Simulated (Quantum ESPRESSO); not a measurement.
Computed results, one entry a study.

```xyz
5
Lattice="3.852 0.000 0.000 -1.926 3.336 0.000 0.000 0.000 7.126" Properties=species:S:1:pos:R:3 pbc="T T T" subject="SrMn2P2: non-collinear starts" method="LDA; plane waves with GBRV 1.5 LDA potentials, no spin-orbit coupling (and 1 further level or step)" program="Quantum ESPRESSO 7.5" settings_of_one_run="GBRV 1.5 LDA, cutoff 462.59 eV, 5×5×3 k-mesh, 68 bands, fermi-dirac occupations, smearing width 0.1 eV, SCF threshold 1.00e-8, starting moments 0 3.5 3.5 0 0 μB" cost="5 runs, 16 min in all on 4 MPI ranks of Intel Xeon 6975P-C (Granite Rapids), shared host (the runs of this entry)" notes="Without spin–orbit coupling only the angles between moments matter. The cell holds only so many moments, so longer spirals cannot form in it." lowest_start="collinear alternating, random 1 and two sublattices 150 degrees apart" its_final_state="antiferromagnetic" its_moments="2.17 μB" its_net_moment="0 μB a cell"
Sr    0.000    0.000    0.000
Mn    1.926    1.112    2.763
Mn    0.000    2.224    4.363
P     1.926    1.112    5.030
P     0.000    2.224    2.095
```

[Logs and program files are shortened in this print: banners, set-up blocks, solver, clock and traceback lines can be left out without a mark of their own.]

[Logs are printed without paths, hosts, clocks, repeated set-up lines and the standing remarks that a program may print on its own settings, such as how far it seeks lower states.]

[Hosts, paths, dates, database ids (printed as entryN), source tags and the programs' standing remarks are cut or masked in the printed files.]

[Where a cell is said to come from a database of computed structures, the database is the Materials Project.]
